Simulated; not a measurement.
# Phonon-limited resistivity of BaSi2 (P-3m1)

Aim: how strongly do electrons couple to phonons in BaSi2 (P-3m1), and what resistivity does that give?

Method: DFT PBEsol, scalar-relativistic, plane waves, PAW.

Most raw output is cut from this account.

### Step 1. Set-up

The structure is trigonal, space group P-3m1 (No. 164). Conventional cell: a = 4.047 Å, b = 4.047 Å, c = 5.330 Å, α = 90.00°, β = 90.00°, γ = 120.00°. Nearest to Ba lie 12 Si at 3.28 to 3.82 Å. Nearest to Si lie 3 Si at 2.45 Å and 6 Ba at 3.28 to 3.82 Å. Farther neighbours are not listed.

### Step 2. Relaxation

Lattice constant and positions set the bands and the force constants, so the cell is relaxed first.

Input file input.yaml:

```yaml
crystal:
  lattice:
    - [4.047, 0.0, 0.0]
    - [-2.0235, 3.5048048091, 0.0]
    - [0.0, 0.0, 5.33]
  atoms:
    - { symbol: Ba, position: [0.0, 0.0, 0.0] }
    - { symbol: Si, position: [0.3333333333, 0.6666666667, 0.432] }
    - { symbol: Si, position: [0.6666666667, 0.3333333333, 0.568] }
kpoints:
  mp_grid: { grid: [9, 9, 6] }
hamiltonian:
  xc: pbesol
scf:
  occupations: { method: gaussian, width: 0.1 }
output:
  forces: true
  stress: true
  eigenvalues: true
relax:
  adjacent_minimum: "off"
  f_tol: 0.005
  max_steps: 80
  cell: { stress_tol: 0.05 }
```

Command:

```bash
dft run input.yaml --threads 8 --pin off --max-ram 16384MiB --backend cpu --events-out ev --progress --plain --runs-dir out
```

Wall time 3.3 s (8 threads of Intel Xeon Platinum 8488C (Sapphire Rapids), shared host); peak memory 0.54 GiB; 19 s of CPU time.

Relaxation path:

| step | energy less that of the first step (eV) | largest force component (eV/Å) | pressure (GPa) | volume (Å³) |
| --- | --- | --- | --- | --- |
| 1 | 0.0000 | 0.1044 | -1.28 | 75.60 |
| 2 | -0.0096 | 0.1261 | -0.23 | 74.01 |
| 3 | -0.0138 | 0.0163 | -0.10 | 73.53 |
| 4 | -0.0140 | 0.0009 | 0.02 | 73.41 |
| 5* | -0.0139 | 0.0008 | 0.01 | 73.41 |

Relaxation steps marked * repeat the geometry before them on a plane-wave basis chosen anew for their cell, so energy and pressure can jump there.

The run keeps the 12 symmetry operations that it works with, so distortions that break them were not tested.

| conventional cell, symmetrised | before | after | change |
| --- | --- | --- | --- |
| a (Å) | 4.047 | 4.032 | -0.4 % |
| b (Å) | 4.047 | 4.032 | -0.4 % |
| c (Å) | 5.330 | 5.213 | -2.2 % |
| volume (Å³/atom) | 25.20 | 24.47 | -2.9 % |

The atoms that moved most (Å, as changes of fractional coordinates times the final cell):

| atom | dx | dy | dz | length |
| --- | --- | --- | --- | --- |
| Si2 | 0.000 | 0.000 | 0.037 | 0.037 |
| Si3 | 0.000 | 0.000 | -0.037 | 0.037 |

The relaxed structure:

```cif
data_structure
_symmetry_space_group_name_H-M 'P 1'
_symmetry_Int_Tables_number 1
_cell_length_a 4.0322
_cell_length_b 4.0322
_cell_length_c 5.2134
_cell_angle_alpha 90.000
_cell_angle_beta 90.000
_cell_angle_gamma 120.000
_cell_volume 73.41
loop_
_atom_site_label
_atom_site_type_symbol
_atom_site_fract_x
_atom_site_fract_y
_atom_site_fract_z
_atom_site_occupancy
Ba1 Ba 0.00000 0.00000 0.00000 1
Si2 Si 0.33333 0.66667 0.43903 1
Si3 Si 0.66667 0.33333 0.56097 1
```

This step gave:

```yaml
pressure: 0.01167 GPa
volume_per_atom: 24.47 Å³
metallic_on_mesh: yes
gap_on_the_k_mesh: 0 eV
```

The largest force is now 8.4e-4 eV/Å and the largest stress component 0.021 GPa.

### Step 3. Relaxing tightly for phonons

Phonons are second derivatives about the minimum, so the remaining forces must be small: the thresholds are tightened.

Input file input.yaml:

```yaml
crystal:
  lattice:
    - [4.0322254076, 0.0, 0.0]
    - [-2.0161127038, 3.4920096368, 0.0]
    - [0.0, 0.0, 5.213444939]
  atoms:
    - { symbol: Ba, position: [0.0, 0.0, 0.0] }
    - { symbol: Si, position: [0.3333333333, 0.6666666667, 0.4390264239] }
    - { symbol: Si, position: [0.6666666667, 0.3333333333, 0.5609735761] }
kpoints:
  mp_grid: { grid: [9, 9, 5] }
hamiltonian:
  xc: pbesol
scf:
  occupations: { method: methfessel_paxton, width: 0.2 }
output:
  forces: true
  stress: true
  eigenvalues: true
  write_density: true
  write_potential: true
  elf: true
  volumetric_format: npy
relax:
  adjacent_minimum: "off"
  f_tol: 0.001
  max_steps: 60
  cell: { stress_tol: 0.01 }
```

Elapsed: 3.2 s, on 8 threads; peak memory 0.52 GiB; 17 s of CPU time.

The steps of the relaxation:

| step | energy less that of the first step (eV) | largest force component (eV/Å) | pressure (GPa) | volume (Å³) |
| --- | --- | --- | --- | --- |
| 1 | 0.0000 | 0.0359 | 0.02 | 73.41 |
| 2 | -0.0003 | 0.0191 | 0.09 | 73.37 |
| 3 | -0.0004 | 0.0015 | 0.00 | 73.54 |
| 4 | -0.0004 | 0.0001 | 0.00 | 73.54 |
| 5 | -0.0004 | 0.0001 | 0.00 | 73.54 |

The log counts 1 steps on a newly chosen plane-wave basis, not all of them marked here; energy and pressure can jump at such steps.

| conventional cell, symmetrised | before | after | change |
| --- | --- | --- | --- |
| a (Å) | 4.032 | 4.030 | -0.1 % |
| b (Å) | 4.032 | 4.030 | -0.1 % |
| c (Å) | 5.213 | 5.229 | +0.3 % |
| volume (Å³/atom) | 24.47 | 24.51 | +0.2 % |

Final coordinates:

```
Ba Si
1.0
     4.02992    0.00000    0.00000
    -2.01496    3.49001    0.00000
     0.00000    0.00000    5.22855
Ba Si
1 2
Direct
  0.00000 0.00000 0.00000
  0.33333 0.66667 0.43725
  0.66667 0.33333 0.56275
```

Numbers from this step:

```
pressure        : -7.39e-4 GPa
volume per atom : 24.51 Å³
```

Valence density in the ac plane at fractional y = 0.333, with atoms of Si within 0.2 Å of it. It is the smooth field of the valence electrons, not physical close to the nuclei.

Ten even steps from '_' (0.04 e/Å³) to '@' (0.42 e/Å³), each cell a mean:
```
==##%%%%++::..__________..::
--==**++--::................
::::::::::..::::------::::..
............::==++**++==--::
..........::==**@@@@@@##++--
::......::--**%%@@%%@@@@##==
--::::::--++%%%%++--==##%%**
==------==**%%%%--__::**@@##
++======++**%%%%==::--##@@##
++======++**##%%##++**%%%%**
============++**********++++
----------------========----
::::::::::::....::::::....::
..::::::::....__________....
::::----::..______________..
::==++==--..______________..
==**%%##++::______________..
++%%@@@@++--..____________::
```
Columns run along a (4.0 Å), rows up along c (5.2 Å). Atoms in or near the plane, at fractional coordinates: Si at (0.67, 0.56).

Electrostatic potential energy in the ac plane at fractional y = 0.333, with atoms of Si within 0.2 Å of it. With pseudopotentials it is smooth inside the atoms' cores, unlike the true potential.

Ten even steps from '0' (-46 eV) to '9' (11 eV), each cell a mean:
```
88788999999999
98888999999999
99999999999999
99999999999999
99999998777899
99999987423689
99999974000278
99999973000168
99999974000278
99999986312589
99999998777899
99999999989999
99999999999999
99999999999999
99999999999999
98889999999999
88888999999999
88778899999999
```
Columns run along a (4.0 Å; values clipped at the 3rd and 97th percentile), rows up along c (5.2 Å). Atoms in or near the plane, at fractional coordinates: Si at (0.67, 0.56).

ELF in the ac plane at fractional y = 0.333, with atoms of Si within 0.2 Å of it. It is the smooth field of the valence electrons, not physical close to the nuclei.

Values, 18 rows by 14 columns, each cell a mean:
```
0.40 0.58 0.66 0.63 0.45 0.25 0.12 0.13 0.27 0.35 0.30 0.18 0.11 0.18
0.26 0.41 0.51 0.47 0.30 0.17 0.14 0.25 0.49 0.60 0.53 0.34 0.15 0.14
0.12 0.16 0.21 0.19 0.13 0.13 0.27 0.53 0.78 0.84 0.80 0.65 0.33 0.16
0.12 0.09 0.08 0.08 0.11 0.20 0.49 0.74 0.88 0.91 0.89 0.81 0.56 0.29
0.25 0.14 0.09 0.11 0.21 0.41 0.70 0.83 0.89 0.90 0.89 0.86 0.74 0.53
0.41 0.26 0.19 0.22 0.37 0.56 0.74 0.79 0.75 0.73 0.74 0.78 0.76 0.65
0.56 0.43 0.35 0.39 0.53 0.66 0.73 0.62 0.43 0.45 0.42 0.53 0.72 0.71
0.63 0.52 0.44 0.48 0.61 0.71 0.72 0.53 0.34 0.50 0.37 0.41 0.70 0.73
0.67 0.57 0.50 0.53 0.65 0.73 0.75 0.59 0.29 0.26 0.27 0.46 0.73 0.75
0.66 0.58 0.51 0.54 0.64 0.71 0.75 0.67 0.44 0.31 0.39 0.59 0.74 0.74
0.61 0.56 0.52 0.54 0.60 0.64 0.68 0.68 0.63 0.58 0.61 0.67 0.68 0.66
0.52 0.51 0.49 0.50 0.52 0.54 0.57 0.60 0.61 0.61 0.61 0.60 0.57 0.55
0.33 0.33 0.33 0.33 0.33 0.34 0.37 0.41 0.47 0.49 0.47 0.44 0.38 0.35
0.18 0.18 0.19 0.18 0.18 0.18 0.20 0.25 0.31 0.34 0.32 0.27 0.21 0.18
0.12 0.16 0.19 0.17 0.13 0.10 0.09 0.11 0.15 0.17 0.16 0.12 0.09 0.09
0.19 0.29 0.35 0.33 0.22 0.13 0.07 0.07 0.09 0.11 0.10 0.07 0.07 0.10
0.37 0.52 0.61 0.57 0.41 0.23 0.09 0.06 0.08 0.10 0.09 0.07 0.08 0.16
0.45 0.62 0.70 0.67 0.50 0.29 0.11 0.08 0.12 0.16 0.13 0.09 0.10 0.20
```
Columns run along a (4.0 Å), rows up along c (5.2 Å). Atoms in or near the plane, at fractional coordinates: Si at (0.67, 0.56).

The largest force is now 1.3e-4 eV/Å and the largest stress component 0.0020 GPa, small enough for phonons.

### Step 4. Phonons by linear response: q 1×1×1, k 5×5×3

The zone-centre modes are the cheapest first test of the structure; they say nothing on other wavevectors.

Input file input.yaml:

```yaml
crystal:
  lattice:
    - [4.0299210501, 0.0, 0.0]
    - [-2.014960525, 3.4900140046, 0.0]
    - [0.0, 0.0, 5.2285482099]
  atoms:
    - { symbol: Ba, position: [0.0, 0.0, 0.0] }
    - { symbol: Si, position: [0.3333333333, 0.6666666667, 0.4372452225] }
    - { symbol: Si, position: [0.6666666667, 0.3333333333, 0.5627547775] }
kpoints:
  mp_grid: { grid: [5, 5, 3] }
hamiltonian:
  xc: pbesol
scf:
  occupations: { method: methfessel_paxton, width: 0.2 }
output:
  eigenvalues: true
phonons:
  method: dfpt
  qmesh: [1, 1, 1]
  temperatures: { t_max: 1000, t_step: 50 }
  qpath:
    path:
      - [[0.0, 0.0, 0.0], [0.5, 0.0, 0.0], [0.33333333, 0.33333333, 0.0], [0.0, 0.0, 0.0], [0.0, 0.0, 0.5], [0.5, 0.0, 0.5], [0.33333333, 0.33333333, 0.5], [0.0, 0.0, 0.5]]
      - [[0.5, 0.0, 0.5], [0.5, 0.0, 0.0]]
      - [[0.33333333, 0.33333333, 0.5], [0.33333333, 0.33333333, 0.0]]
    npoints: 10
```

It took 2.7 s on 8 threads; peak memory 0.53 GiB; 12 s of CPU time.

The optical modes at the zone centre lie at 145, 175, 232 and 395 cm⁻¹.

### Step 5. Resistivity: q 1×1×1, k 5×5×3, scattering 8×8×8

A first run on coarse meshes.

input.yaml: that of step 4 with these lines changed.

```diff
@@ -27 +27,6 @@
     npoints: 10
+  electrical_resistivity:
+    mesh: [8, 8, 8]
+    temperatures: [20.0, 50.0, 80.0, 100.0, 150.0, 200.0, 273.0, 300.0, 400.0, 500.0, 600.0, 800.0]
+  superconductivity: { mesh: [8, 8, 8], eliashberg_equations: false }
+  electron_occupations: "off"
```

Elapsed: 14 s, on 8 threads; peak memory 0.85 GiB; 79 s of CPU time.

This step gave:

```
resistivity at 300 K                 : 27.61 μΩ cm, mean of the axes
coupling constant λ                  : 0.315
density of states at the Fermi level : 0.4125 states/eV a spin and cell
log mean phonon energy ħω_log        : 19.22 meV
transport coupling constant λ_tr     : 0.2968, 0.2968, 0.3363 (xx, yy, zz)
Drude plasma energy                  : 3.992, 3.992, 3.184 eV (xx, yy, zz)
resistivity times mean free path     : 24.2, 24.2, 29.35 × 10⁻¹⁶ Ω m² (xx, yy, zz)
second-moment phonon energy ħω₂      : 25.01 meV
```

The Eliashberg function α²F has structure finer than the step of the table below, so its rows give means over 2 meV, whole bins alone (the curve runs from 0.192 to 48.9 meV). Peaks (meV: height): α²F 9.4: 0.334, 22.4: 0.240, 25.9: 0.523, 28.6: 0.388, 30.9: 0.195, 40.8: 0.213; α²F tr 9.4: 0.363, 21.7: 0.242, 25.9: 0.468, 27.8: 0.326, 30.9: 0.186, 40.8: 0.243.

Table of Eliashberg function α²F by phonon energy; means over each step:

| phonon energy (meV) | α²F | α²F tr |
| --- | --- | --- |
| 2 | 1.9e-4 | 7.3e-5 |
| 4 | 0.00256 | 0.00117 |
| 6 | 0.0104 | 0.00763 |
| 8 | 0.0490 | 0.0498 |
| 10 | 0.152 | 0.170 |
| 12 | 0.0218 | 0.0242 |
| 14 | 0 | 0 |
| 16 | 0.00101 | 8.8e-4 |
| 18 | 0.0147 | 0.0127 |
| 20 | 0.0687 | 0.0629 |
| 22 | 0.184 | 0.186 |
| 24 | 0.0649 | 0.0689 |
| 26 | 0.251 | 0.231 |
| 28 | 0.302 | 0.247 |
| 30 | 0.141 | 0.134 |
| 32 | 0.0652 | 0.0597 |
| 34 | 0.0261 | 0.0224 |
| 36 | 0 | 0 |
| 38 | 0.0214 | 0.0192 |
| 40 | 0.0893 | 0.0933 |
| 42 | 0.113 | 0.133 |
| 44 | 0.0724 | 0.0863 |
| 46 | 0.0570 | 0.0642 |

By its own test the run is not converged in the mesh. λ = 0.315 and 27.6 μΩ cm at 300 K. The run's own test puts 366 % between its two finest meshes on the component of the resistivity at 300 K that moves most, so it is not converged. By the run's own test λ moves by 792 % between its two finest scattering meshes. The zone centre is the only q point.

(Continued in part 2 of 2.)

[Logs are printed without paths, hosts, clocks, repeated set-up lines and the standing remarks that a program may print on its own settings, such as how far it seeks lower states.]

[Hosts, paths, dates, database ids (printed as entryN), source tags and the programs' standing remarks are cut or masked in the printed files.]
